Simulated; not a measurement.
# Cost against accuracy in the optics of MgVBr2O (model structure)

Settings are changed, step by step, from a base run on MgVBr2O (model structure). The structure is a model built here, which may or may not match a known phase.

Calculated with an electronic-structure code; DFT, PBE+U, plane-wave PAW, default files, scalar-relativistic, independent-particle optical response without local fields.

Report form: the programs' logs are mostly left out.

## Step 1: The structure

The cell holds 5 atoms: 2 Br, 1 V, 1 Mg and 1 O. Cell: a = 4.566 Å, b = 4.149 Å, c = 30.755 Å, α = 90.0°, β = 90.0°, γ = 90.0°. All Cl replaced by Br in a single layer of MgVCl2O. Vacuum lies along c. The height across the vacuum is the one that the program set for its solve, not the one typed.

## Step 2: Relaxation

Spectra hang on bond lengths, so the cell is first brought to its minimum.

This step: DFT, PBE+U, plane-wave PAW, default files, scalar-relativistic, relaxation.

Input file input.yaml:

```yaml
crystal:
  lattice:
    - [4.5661768, 0.0, 0.0]
    - [0.0, 4.14852457, 0.0]
    - [0.0, 0.0, 19.28850829]
  atoms:
    - { symbol: Br, position: [0.49498188, 0.5, 0.59014234] }
    - { symbol: Br, position: [0.49992749, 0.5, 0.40985766] }
    - { symbol: V, position: [0.50041859, 0.0, 0.5016682], spin: 2.0 }
    - { symbol: Mg, position: [0.00203253, 0.5, 0.49444965] }
    - { symbol: O, position: [0.0, 0.0, 0.49800552] }
  periodic: [true, true, false]
magnetization:
  spin_polarized: true
kpoints:
  mp_grid: { grid: [6, 7, 1] }
scf:
  occupations: { method: fermi_dirac, width: 0.05 }
hamiltonian:
  xc: pbe
  pseudopotentials: { kind: paw }
  hubbard: [{ species: V, l: d, u_eff: 3.25 }]
output:
  forces: true
  stress: true
relax:
  f_tol: 0.02
  max_steps: 50
  cell: {}
```

On the command line:

```bash
dft run input.yaml --threads 4 --pin off --max-ram 8192MiB --backend cpu --events-out ev --progress --plain --runs-dir out
```

Run time: 2 min. Hardware: 4 threads of Arm Neoverse V2, shared host; peak memory 1.3 GiB.

With the open boundary the program solves in a cell lengthened to 30.8 Å along the normal; volumes below are of that cell.

Relaxation path:

```
step  energy less that of the first step (eV)  largest force component (eV/Å)  volume (Å³)
   1                                   0.0000                          0.2654       582.59
   2                                  -0.1668                          0.3427       552.67
   3                                  -0.2288                          0.1121       529.34
   4                                  -0.2312                          0.0438       530.63
   5                                  -0.2323                          0.0157       530.91
  6*                                  -0.2275                          0.0157       530.91
   7                                  -0.2277                          0.0003       530.48
  8*                                  -0.2276                          0.0003       530.48
  8*                                  -0.2276                          0.0003       530.48
```

Relaxation steps marked * repeat the geometry before them on a plane-wave basis chosen anew for their cell, so energy and pressure can jump there.

The run keeps the 2 symmetry operations that it works with, so distortions that break them were not tested.

```
cell as run  before  after  change
      a (Å)   4.566  4.344  -4.9 %
      b (Å)   4.149  3.971  -4.3 %
```

The atoms that moved most (Å, along periodic axes as changes of fractional coordinates times the final cell, across vacuum about the mean position):

```
atom      dx     dy      dz  length
 Br2  -0.002  0.000  -0.107   0.107
 Mg4  -0.011  0.000   0.084   0.085
 Br1   0.019  0.000   0.061   0.064
  V3  -0.004  0.000  -0.055   0.055
  O5  -0.002  0.000   0.016   0.016
```

The relaxation ends with a largest force component of 3.1e-4 eV/Å.

## Step 3: Spectrum

With the density converged, the vertical transitions are summed over the zone.

This step: DFT, PBE+U, plane-wave PAW, default files, scalar-relativistic, independent-particle optical response without local fields.

input.yaml, the sections that differ from step 2:

```yaml
crystal:
  lattice:
    - [4.3441339616, 0.0, 0.0]
    - [0.0, 3.970536091, 0.0]
    - [0.0, 0.0, 30.7548450895]
  atoms:
    - { symbol: Br, position: [0.4994665242, 0.5, 0.3721179732] }
    - { symbol: Br, position: [0.499478603, 0.5, 0.2535816185] }
    - { symbol: V, position: [0.4994716868, 0.0, 0.3128529236], spin: 2.0 }
    - { symbol: Mg, position: [-0.0005288824, 0.5, 0.3128417094] }
    - { symbol: O, position: [-0.0005274416, 0.0, 0.3128444882] }
  periodic: [true, true, false]
scf:
  occupations: { method: gaussian, width: 0.02 }
output:
  optics:
    e_range: [0, 12]
    de: 0.05
    sigma: 0.1
    nscf_kmesh: { grid: [10, 10, 1] }
    bands: { spectra_wanted_up_to: 12 }
# magnetization, kpoints, hamiltonian: as in step 2
# relax: removed
```

Run time: 3.5 min. Hardware: 4 threads; peak memory 3.4 GiB; 12 min of CPU time.

Read-outs, printed or worked out from the files:

```
magnetization                                         : 3.000 μB
absolute magnetization                                : 3.144 μB
site moments                                          : -0.01011, -0.01011, 2.254, 0.002114, 0.03323 μB
static polarisability along x                         : 1.428 Å
onset (0.5 % absorbance, or the direct gap if higher) : 4.241 eV
strongest absorbance peak                             : 10.33 eV
peak absorbance                                       : 15.26 %
least direct gap on the mesh                          : 2.517 eV
bands summed                                          : 87
spectra valid up to                                   : 17.70 eV
program's estimate of the k-sum error in Im epsilon   : 0.08 %
electrons in the f-sum                                : 23.14
```

The absorbance of the free sheet has structure finer than the step of the table below, so its rows give means over 0.5 eV, whole bins alone (the curve runs from 0 to 12 eV). Peaks (eV: height): E ∥ x 6.20: 11.7, 7.90: 15.0, 9.10: 11.6, 10.35: 15.2; E ∥ y 5.65: 9.87, 6.95: 14.8, 7.95: 14.9, 8.85: 10.6, 9.70: 12.3, 11.05: 12.6.

The absorbance of the free sheet by photon energy; means over each step:

```
photon energy (eV)  E ∥ x (%)  E ∥ y (%)
               2.0          0          0
               2.5     0.0107    0.00915
               3.0    0.00585     0.0571
               3.5     8.7e-4     0.0893
               4.0      0.127      0.379
               4.5      0.706       1.69
               5.0       2.83       1.81
               5.5       4.38       6.13
               6.0       8.75       7.33
               6.5       8.90       8.25
               7.0       6.67       12.5
               7.5       8.47       9.86
               8.0       12.9       12.6
               8.5       11.3       9.47
               9.0       9.84       9.73
               9.5       10.3       10.8
              10.0       11.4       9.92
              10.5       14.3       11.2
              11.0       10.1       11.8
              11.5       9.89       11.3
```

## Step 4: Coarser mesh, 4×4×1

A change of the response mesh tests the sum over the zone.

input.yaml: that of step 3 with these lines changed.

```diff
@@ -27,3 +27,3 @@
     sigma: 0.1
-    nscf_kmesh: { grid: [10, 10, 1] }
+    nscf_kmesh: { grid: [4, 4, 1] }
     bands: { spectra_wanted_up_to: 12 }
```

Run time: 68 s. Hardware: 4 threads; peak memory 1.9 GiB; 4.3 min of CPU time.

This step gave:

* static polarisability along x: 1.429 Å
* peak absorbance: 15.28 %
* least direct gap on the mesh: 2.515 eV
* spectra valid up to: 17.69 eV
* program's estimate of the k-sum error in Im epsilon: 0.12 %
* electrons in the f-sum: 23.15

The absorbance of the free sheet, E ∥ x has structure finer than the step of the table below, so its rows give means over 0.25 eV, whole bins alone (the curve runs from 0 to 12 eV). Peaks (eV: height): base run 6.200: 11.7, 7.900: 15.0, 9.100: 11.6, 10.350: 15.2; coarser mesh, 4×4×1 6.200: 11.7, 7.900: 15.1, 9.100: 11.6, 10.350: 15.2.

The runs together, line E ∥ x. Absorbance of the free sheet, E ∥ x against photon energy; means over each step:

```
photon energy (eV)  base run (%)  coarser mesh, 4×4×1 (%)
              2.25        1.3e-4                   1.3e-4
              2.50        0.0115                   0.0116
              2.75        0.0152                   0.0153
              3.00       0.00498                  0.00502
              3.25       0.00180                  0.00182
              3.50        6.2e-4                   6.3e-4
              3.75       0.00149                  0.00152
              4.00        0.0717                   0.0719
              4.25         0.529                    0.529
              4.50         0.745                    0.745
              4.75          1.21                     1.20
              5.00          3.05                     3.06
              5.25          3.68                     3.67
              5.50          4.31                     4.33
              5.75          5.87                     5.87
              6.00          8.52                     8.53
              6.25          10.7                     10.7
              6.50          8.90                     8.90
              6.75          7.29                     7.30
              7.00          6.57                     6.57
              7.25          7.12                     7.12
              7.50          8.20                     8.20
              7.75          11.6                     11.6
              8.00          13.5                     13.5
              8.25          11.2                     11.2
              8.50          11.9                     11.9
              8.75          9.51                     9.52
              9.00          10.2                     10.2
              9.25          9.43                     9.41
              9.50          10.5                     10.5
              9.75          11.6                     11.6
             10.00          10.7                     10.7
             10.25          13.8                     13.8
             10.50          14.2                     14.2
             10.75          12.6                     12.6
             11.00          9.76                     9.77
             11.25          9.68                     9.67
             11.50          10.1                     10.1
             11.75          9.68                     9.67
```

The static polarisability stays at 1.43 Å, the least direct gap hardly moves (2.517 to 2.515 eV), the onset stays at 4.24 eV and the strongest peak stays at 10.3 eV, in 33 % of the base run's time.

## Step 5: Line width, 0.03 eV

The broadening is typed; it stands in for lifetimes and for the finite mesh, and it sets peak heights.

input.yaml: that of step 4 with these lines changed.

```diff
@@ -26,4 +26,4 @@
     de: 0.05
-    sigma: 0.1
-    nscf_kmesh: { grid: [4, 4, 1] }
+    sigma: 0.03
+    nscf_kmesh: { grid: [10, 10, 1] }
     bands: { spectra_wanted_up_to: 12 }
```

Run time: 3.4 min. Hardware: 4 threads; peak memory 3.4 GiB.

Read-outs, printed or worked out from the files:

```
onset (0.5 % absorbance, or the direct gap if higher) : 4.242 eV
strongest absorbance peak                             : 10.31 eV
peak absorbance                                       : 16.89 %
least direct gap on the mesh                          : 2.517 eV
bands summed                                          : 85
spectra valid up to                                   : 17.48 eV
program's estimate of the k-sum error in Im epsilon   : 0.23 %
electrons in the f-sum                                : 23.01
```

The absorbance of the free sheet, E ∥ x has structure finer than the step of the table below, so its rows give means over 0.5 eV, whole bins alone (the curve runs from 0 to 12 eV). Peaks (eV: height): base run 6.20: 11.7, 7.90: 15.0, 9.10: 11.6, 10.35: 15.2; line width, 0.03 eV 6.20: 14.0, 6.55: 11.2, 7.90: 16.1, 8.50: 13.6, 9.10: 13.1, 9.75: 12.9, 10.30: 16.8.

The runs together, line E ∥ x. The absorbance of the free sheet, E ∥ x by photon energy; means over each step:

```
photon energy (eV)  base run (%)  line width, 0.03 eV (%)
               2.0             0                        0
               2.5        0.0107                   0.0111
               3.0       0.00585                  0.00546
               3.5        8.7e-4                   8.2e-4
               4.0         0.127                    0.117
               4.5         0.706                    0.670
               5.0          2.83                     2.86
               5.5          4.38                     4.32
               6.0          8.75                     8.93
               6.5          8.90                     8.77
               7.0          6.67                     6.61
               7.5          8.47                     8.36
               8.0          12.9                     13.0
               8.5          11.3                     11.3
               9.0          9.84                     9.87
               9.5          10.3                     10.3
              10.0          11.4                     11.2
              10.5          14.3                     14.5
              11.0          10.1                     9.94
              11.5          9.89                     9.88
```

The static polarisability stays at 1.43 Å, the least direct gap stays at 2.52 eV, the onset stays at 4.24 eV and the strongest peak stays at 10.3 eV, at about the same cost.

## Step 6: A changed input

In this try the input is made faulty on purpose, to show what that does.

input.yaml, the sections that differ from step 5:

```yaml
crystal:
  lattice:
    - [4.3441339616, 0.0, 0.0]
    - [0.0, 3.970536091, 0.0]
    - [0.0, 0.0, 30.7548450895]
  atoms:
    - { symbol: Br, position: [0.4994665242, 0.5, 0.3721179732] }
    - { symbol: Br, position: [0.499478603, 0.5, 0.2535816185] }
    - { symbol: V, position: [0.4994716868, 0.0, 0.3128529236], spin: 2.0 }
    - { symbol: Mg, position: [-0.0005288824, 0.5, 0.3128417094] }
    - { symbol: O, position: [0.52248607, 0.5, 0.37211797] }
  periodic: [true, true, false]
scf:
  occupations: { method: gaussian, width: 0.02 }
  max_iter: 60
output:
  optics:
    e_range: [0, 12]
    de: 0.05
    sigma: 0.1
    nscf_kmesh: { grid: [10, 10, 1] }
    bands: { spectra_wanted_up_to: 12 }
# magnetization, kpoints, hamiltonian: as in step 5
```

Elapsed: 5.1 min, on 4 threads; peak memory 3.1 GiB.

The run was cut off at the time limit after its SCF cycle had converged; no result of it is taken.

The program's message: “Error: SIGTERM received: cancelled by the caller after 17 completed k-points of the optical sum inside the mesh's cells, in an analysis behind the self-consistent cycle: that cycle's result was report …”

The fault put into the input: atoms that overlap (crystal.atoms[4].position = [0.52248607, 0.5, 0.37211797]).

The cure is to go back to the base run's input.

(Part 1 of 2 ends here.)

[Logs are printed without paths, hosts, clocks, repeated set-up lines and the standing remarks that a program may print on its own settings, such as how far it seeks lower states.]

[Hosts, paths, dates, database ids (printed as entryN), source tags and the programs' standing remarks are cut or masked in the printed files.]
